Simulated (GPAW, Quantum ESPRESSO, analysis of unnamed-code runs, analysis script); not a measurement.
# Calculated records

## Where V_Li puts its levels in LiCl (Fm-3m) (GPAW)

The cell holds 53 atoms: 26 Li and 27 Cl. Its edges and angles: a = 10.740 Å, b = 10.740 Å, c = 10.740 Å, α = 60.0°, β = 60.0°, γ = 60.0°. It derives from LiCl (space group Fm-3m). Nearest the centre at fractional (0.667, 0.667, 0.333): Cl46 at 2.60 Å, Cl44 at 2.60 Å, Cl28 at 2.60 Å, Cl34 at 2.61 Å, Cl50 at 2.61 Å, Cl32 at 2.61 Å, Li9 at 3.51 Å, Li13 at 3.51 Å.

| Item | Value |
| --- | --- |
| method | GPAW plane-wave PAW DFT, PBEsol; relaxation of all atoms of a defect supercell (and 2 further levels or steps) |
| program | GPAW 26.7.0 and analysis script |
| settings of one run | k points one point (1/4, 1/4, 1/4), mode pw, nbands 116, convergence density: 1e-05, forces: 0.001, cutoff 550 eV, ecut scale 550, cell from relaxed with Quantum ESPRESSO at this level in an earlier run |
| cost | 4 runs, 16 min in all on 4 MPI ranks of Arm Neoverse V2, shared host (the runs of this entry) |
| notes | Of the steps between neighbouring charges, (+1/0) (-0.05 eV) lies outside the gap. Where such a step puts a carrier into a host band, it costs more at these k-points than at the band edge (no band-filling term is applied), and its value means little; where the carrier stays bound, the too small gap or a large relaxation puts the step outside. Limits: one k-point off the zone centre stands for the whole zone; PBEsol makes the gap too small and tends to spread out bound carriers. |
| gap of the host | 6.35 eV |
| formation energy at charge minus 1, Fermi level at the valence top, the exchanged atoms from their elements | 5.06 eV |

With GPAW, V_Li has (+1/0) at -0.05 (just under the valence top) and (0/−1) at 0.22 eV from the valence top, in doubt (see the remarks), in a gap of 6.35 eV (charges −1 to +1 were run). The largest correction, 0.259 eV at charge −1, is 0.185 eV from the point charge and 0.074 eV from the shift.

[Hosts, paths, dates, database ids (printed as entryN), source tags and the programs' standing remarks are cut or masked in the printed files.]

[This study's Quantum ESPRESSO runs used version 7.5.]
